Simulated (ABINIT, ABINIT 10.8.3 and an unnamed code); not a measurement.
# Do two plane-wave codes agree on RbCl (Fm-3m)?

Wanted: a cross-check of GW on RbCl (Fm-3m) between programs and kinds of potentials.

Calculated with ABINIT 10.8.3 and the unnamed code; PBE and many-body steps on it, plane waves.

Most raw output is cut from this account.

### Step 1. The structure

Symmetry: Fm-3m, No. 225, cubic system. Conventional cell: a = 6.579 Å, b = 6.579 Å, c = 6.579 Å, α = 90.00°, β = 90.00°, γ = 90.00°. Nearest to Rb lie 6 Cl at 3.29 Å. Cl has 6 Rb at 3.29 Å nearest. Farther neighbours and most contacts between anions are not listed.

As a file:

```cif
data_structure
_symmetry_space_group_name_H-M 'P 1'
_symmetry_Int_Tables_number 1
_cell_length_a 4.6521
_cell_length_b 4.6521
_cell_length_c 4.6521
_cell_angle_alpha 60.000
_cell_angle_beta 60.000
_cell_angle_gamma 60.000
_cell_volume 71.19
loop_
_atom_site_label
_atom_site_type_symbol
_atom_site_fract_x
_atom_site_fract_y
_atom_site_fract_z
_atom_site_occupancy
Rb1 Rb 0.00000 0.00000 0.00000 1
Cl2 Cl 0.50000 0.50000 0.50000 1
```

The cell and positions come from the Crystallography Open Database and are kept as given unless a step says otherwise.

### Step 2. Empty states on the mesh, 4×4×4 mesh, 1309 bands

This step: ABINIT 10.8.3; DFT, PBE, plane waves, norm-conserving pseudopotentials.

The sums over transitions need many empty states on a uniform mesh; this step solves for them.

Input file run.abi:

```
acell 3*1.0 Angstrom
rprim 
  0.000000000000 3.289500000000 3.289500000000
  3.289500000000 0.000000000000 3.289500000000
  3.289500000000 3.289500000000 -0.000000000000
ntypat 2
znucl 37 17
natom 2
typat 1 2
xred 
  0.000000000000 0.000000000000 0.000000000000
  0.500000000000 0.500000000000 0.500000000000
pp_dirpath "pseudos"
pseudos "Rb.upf, Cl.upf"
ecut 25
ngkpt 4 4 4
nshiftk 1
shiftk 0 0 0
kptopt 1
chksymbreak 0
irdden 1
istwfk *1
nband 1309
prtvol 0
optdriver 6
gwr_task "HDIAGO"
paral_kgb 0
occopt 1
indata_prefix "in"
outdata_prefix "out"
tmpdata_prefix "tmp"
```

Command:

```sh
$ OMP_NUM_THREADS=1 mpirun -n 4 abinit run.abi > log
```

This step gave:

- gap: 5.003 eV
- k of the valence top: 0, 0, 0
- k of the conduction bottom: 0, 0, 0
- least direct gap: 5.003 eV
- k points computed: 8
- lowest point of the top converged band, above the valence top: 393.1844 eV

On this mesh the gap is 5.003 eV.

The density comes from a self-consistent run that is not shown.

### Step 3. Screening, 4×4×4 mesh, 535 bands, screening to 283 eV

The RPA dielectric matrix is built and inverted for each q.

This step: RPA screening on PBE, plane waves, norm-conserving pseudopotentials.

run.abi: that of step 2 with these lines changed.

```diff
@@ -20,10 +20,11 @@
 chksymbreak 0
-irdden 1
 istwfk *1
-nband 1309
-prtvol 0
-optdriver 6
-gwr_task "HDIAGO"
-paral_kgb 0
 occopt 1
+irdwfk 1
+optdriver 3
+nband 535
+ecuteps 10.4
+inclvkb 2
+awtr 1
+symchi 1
 indata_prefix "in"
```

This step gave:

| Quantity | Value |
| --- | --- |
| ε∞ with local fields, on this mesh, along the program's q direction | 2.189 |
| the same without local fields | 2.601 |
| plasma frequency | 17.60 eV |
| plane waves in the screening matrix | 749 |

Local fields lower ε∞ by 16 %.

### Step 4. ABINIT, norm-conserving, Godby-Needs plasmon pole

The self-energy is evaluated for the states that the input lists, and the levels follow from it, in one-shot runs by the linearised quasiparticle equation.

This step: G0W0 on PBE, plane waves, norm-conserving pseudopotentials.

run.abi: that of step 3 with these lines changed.

```diff
@@ -23,8 +23,15 @@
 irdwfk 1
-optdriver 3
+optdriver 4
 nband 535
+gwcalctyp 0
+ecutsigx 25
+symsigma 1
+nkptgw 1
+kptgw 
+  0.0000000000 0.0000000000 0.0000000000
+bdgw 
+  6 12
 ecuteps 10.4
-inclvkb 2
-awtr 1
-symchi 1
+irdscr 1
+ppmodel 1
 indata_prefix "in"
```

This step gave:

* G0W0 gap on the points computed: 7.926 eV
* starting gap on the mesh: 5.003 eV
* k of the valence top: 0, 0, 0
* k of the conduction bottom: 0, 0, 0
* Z at the valence top: 0.804
* Z at the conduction bottom: 0.874
* least direct G0W0 gap on the computed points: 7.926 eV

The gap on the mesh goes from 5.00 eV to 7.93 eV, a correction of +2.92 eV.

### Step 5. Screening, 4×4×4 mesh, 535 bands, screening to 283 eV

This step: RPA screening on PBE, plane waves, norm-conserving pseudopotentials.

run.abi: that of step 4 with these lines changed.

```diff
@@ -23,15 +23,14 @@
 irdwfk 1
-optdriver 4
+optdriver 3
 nband 535
-gwcalctyp 0
-ecutsigx 25
-symsigma 1
-nkptgw 1
-kptgw 
-  0.0000000000 0.0000000000 0.0000000000
-bdgw 
-  6 12
 ecuteps 10.4
-irdscr 1
-ppmodel 1
+inclvkb 2
+awtr 1
+symchi 1
+gwcalctyp 2
+nfreqre 16
+freqremax 40 eV
+nfreqim 8
+spmeth 1
+nomegasf 120
 indata_prefix "in"
```

Numbers from this step:

| Item | Value |
| --- | --- |
| ε∞ with local fields, on this mesh, along the program's q direction | 2.208 |
| the same without local fields | 2.628 |
| plasma frequency | 17.60 eV |
| plane waves in the screening matrix | 749 |

### Step 6. ABINIT, norm-conserving, contour deformation

This step: G0W0 on PBE, plane waves, norm-conserving pseudopotentials.

run.abi: that of step 5 with these lines changed.

```diff
@@ -23,14 +23,15 @@
 irdwfk 1
-optdriver 3
+optdriver 4
 nband 535
+gwcalctyp 2
+ecutsigx 25
+symsigma 1
+nkptgw 1
+kptgw 
+  0.0000000000 0.0000000000 0.0000000000
+bdgw 
+  6 12
 ecuteps 10.4
-inclvkb 2
-awtr 1
-symchi 1
-gwcalctyp 2
-nfreqre 16
-freqremax 40 eV
-nfreqim 8
-spmeth 1
-nomegasf 120
+irdscr 1
+gwmem 01
 indata_prefix "in"
```

This step gave:

| Property | Result |
| --- | --- |
| G0W0 gap on the points computed | 7.843 eV |
| starting gap on the mesh | 5.003 eV |
| k of the valence top | 0, 0, 0 |
| k of the conduction bottom | 0, 0, 0 |
| Z at the valence top | 0.79 |
| Z at the conduction bottom | 0.867 |
| least direct G0W0 gap on the computed points | 7.843 eV |

Against G0W0 in ABINIT (4×4×4 mesh, 535 bands, screening to 283 eV, Godby-Needs plasmon pole), the gap moves by −0.083 eV.

### Step 7. The unnamed code, norm-conserving, Godby-Needs plasmon pole

This step: unnamed code; G0W0 on PBE, plane waves, norm-conserving pseudopotentials.

G0W0 replaces the xc potential by the self-energy, built once from these orbitals. Only a window of levels is corrected, while the sums run over the empty bands that the input names.

Input file input.yaml:

```yaml
crystal:
  lattice:
    - [0.0, 3.2895, 3.2895]
    - [3.2895, 0.0, 3.2895]
    - [3.2895, 3.2895, 0.0]
  atoms:
    - { symbol: Rb, position: [0.0, 0.0, 0.0] }
    - { symbol: Cl, position: [0.5, 0.5, 0.5] }
kpoints:
  mp_grid: { grid: [4, 4, 4] }
hamiltonian:
  xc: pbe
  pseudopotentials: { kind: nc, accuracy: standard }
scf:
  occupations: { method: fixed }
gw:
  n_empty_bands: 527
  ecut_chi: 283.0
  qp_bands: [v2, c2]
  qp_kpoints: [[0.0, 0.0, 0.0]]
  screening: { model: godby_needs }
  pair_densities: pseudo
  plasmon_pole_fit_frequency: 17.6038
basis:
  ecutwfc: 680.28
```

Command:

```sh
$ dft run input.yaml --threads 4 --pin off --max-ram 14745MiB --backend cpu --events-out ev --progress --plain --runs-dir out
```

It took 34 s on 4 threads; peak memory 2.1 GiB; 2.2 min of CPU time.

This step gave:

```
G0W0 gap on the points computed : 7.908 eV
starting gap on the mesh        : 5.004 eV
Z at the valence top            : 0.8037
Z at the conduction bottom      : 0.8736
k of the valence top            : 0, 0, 0
k of the conduction bottom      : 0, 0, 0
gap by the linearised equation  : 7.957 eV
```

Against G0W0 in ABINIT (4×4×4 mesh, 535 bands, screening to 283 eV, Godby-Needs plasmon pole), the gap moves by −0.018 eV.

### Step 8. The unnamed code, PAW, contour deformation

This step: G0W0 on PBE, plane waves, PAW.

input.yaml, the sections that differ from step 7:

```yaml
hamiltonian:
  xc: pbe
gw:
  n_empty_bands: 527
  ecut_chi: 283.0
  qp_bands: [v2, c2]
  qp_kpoints: [[0.0, 0.0, 0.0]]
  screening: { model: contour_deformation }
# crystal, kpoints, scf: as in step 7
# basis: removed
```

Elapsed: 47 s, on 4 threads; peak memory 1.1 GiB; 2.9 min of CPU time.

This step gave:

| Quantity | Value |
| --- | --- |
| G0W0 gap on the points computed | 7.769 eV |
| starting gap on the mesh | 5.004 eV |
| Z at the valence top | 0.7964 |
| Z at the conduction bottom | 0.8701 |
| k of the valence top | 0, 0, 0 |
| k of the conduction bottom | 0, 0, 0 |
| gap by the linearised equation | 7.836 eV |

Against G0W0 in ABINIT (4×4×4 mesh, 535 bands, screening to 283 eV, contour deformation), the gap moves by −0.074 eV.

### Step 9. The unnamed code, norm-conserving, contour deformation

This step: G0W0 on PBE, plane waves, norm-conserving pseudopotentials.

input.yaml: that of step 8 with these lines changed.

```diff
@@ -12,2 +12,3 @@
   xc: pbe
+  pseudopotentials: { kind: nc, accuracy: standard }
 scf:
@@ -20 +21,4 @@
   screening: { model: contour_deformation }
+  pair_densities: pseudo
+basis:
+  ecutwfc: 680.28
```

Run time: 48 s. Hardware: 4 threads; peak memory 2.1 GiB; 3.1 min of CPU time.

Numbers from this step:

```yaml
g0w0_gap_on_the_points_computed: 7.928 eV
starting_gap_on_the_mesh: 5.004 eV
k_of_the_valence_top: 0, 0, 0
k_of_the_conduction_bottom: 0, 0, 0
gap_by_the_linearised_equation: 8.010 eV
```

Against G0W0 in ABINIT (4×4×4 mesh, 535 bands, screening to 283 eV, contour deformation), the gap moves by +0.085 eV.

### Step 10. Side by side

Times are wall times on the hardware named with each run, good to a factor of about two.

```
                                              run   mesh  bands  screening cutoff (eV)  DFT gap (eV)  gap on the mesh (eV)  direct (eV)  ε∞ used     time
ABINIT, norm-conserving, Godby-Needs plasmon pole  4×4×4    535                    283         5.003                 7.926        7.926     2.19        -
     ABINIT, norm-conserving, contour deformation  4×4×4    535                    283         5.003                 7.843        7.843     2.21        -
unnamed code, norm-conserving, Godby-Needs plasmon pole  4×4×4    535                    283         5.004                 7.908            -     2.19     34 s
                unnamed, PAW, contour deformation  4×4×4    535                    283         5.004                 7.769            -     2.19     47 s
    unnamed, norm-conserving, contour deformation  4×4×4    535                    283         5.004                 7.928            -     2.19     48 s
```

### Step 11. Results

* ABINIT, norm-conserving, Godby-Needs plasmon pole: 7.926 eV
* ABINIT, norm-conserving, contour deformation: 7.843 eV
* the unnamed code, norm-conserving, Godby-Needs plasmon pole: 7.908 eV
* the unnamed code, PAW, contour deformation: 7.769 eV
* the unnamed code, norm-conserving, contour deformation: 7.928 eV
* known limits: not at the basis limit; no spin-orbit coupling

unnamed code, norm-conserving, Godby-Needs plasmon pole lies −0.018 eV from ABINIT, norm-conserving, Godby-Needs plasmon pole; the starts differ by +0.001 eV and the shifts by −0.019 eV. The unnamed code solves the quasiparticle equation for its root while ABINIT linearises it; linearised, the unnamed code gives 7.957 eV, +0.031 eV from ABINIT. The unnamed code, PAW, contour deformation lies −0.074 eV from ABINIT, norm-conserving, contour deformation; the starts differ by +0.002 eV and the shifts by −0.076 eV. The unnamed code solves the quasiparticle equation for its root while ABINIT linearises it; linearised, the unnamed code gives 7.836 eV, −0.007 eV from ABINIT. The unnamed code, norm-conserving, contour deformation lies +0.085 eV from ABINIT, norm-conserving, contour deformation; the starts differ by +0.001 eV and the shifts by +0.084 eV. The unnamed code solves the quasiparticle equation for its root while ABINIT linearises it; linearised, the unnamed code gives 8.010 eV, +0.167 eV from ABINIT. Rows with PAW differ in potentials and in the treatment of core-valence exchange; only pairs with norm-conserving files and the same frequency model test the programs themselves. The unnamed code builds its density on the GW mesh itself and its time holds the whole chain; ABINIT read a density from a denser mesh. Bands and cutoff are finite, so the gap is not at the basis limit. The miss can reach some tenths of an eV and take either sign; the mesh is an error of its own. In the G0W0 runs levels were corrected at 1 k point alone, so a gap called «on the mesh» is the least over those, and an edge elsewhere would be missed. The many-body steps are scalar-relativistic: spin-orbit coupling is not in them.

[Paths, hosts, dates, memory and timing lines, banners, echoed tables and standing remarks are left out of the program output.]

[Logs are printed without paths, hosts, clocks, repeated set-up lines and the standing remarks that a program may print on its own settings, such as how far it seeks lower states.]

[Runs of the session that timed out or met a known fault of the program may be left out.]

[Hosts, paths, dates, database ids (printed as entryN), source tags and the programs' standing remarks are cut or masked in the printed files.]

[G0W0 gaps are taken among the corrected bands and points alone; a level outside them can change the order at an edge.]

[Where the unnamed code stands beside ABINIT at settings called matched, ABINIT's density can come from a denser mesh and the files from another edition; pairs whose starting gaps differed by over 0.03 eV were left out, so agreement reads better than it is.]
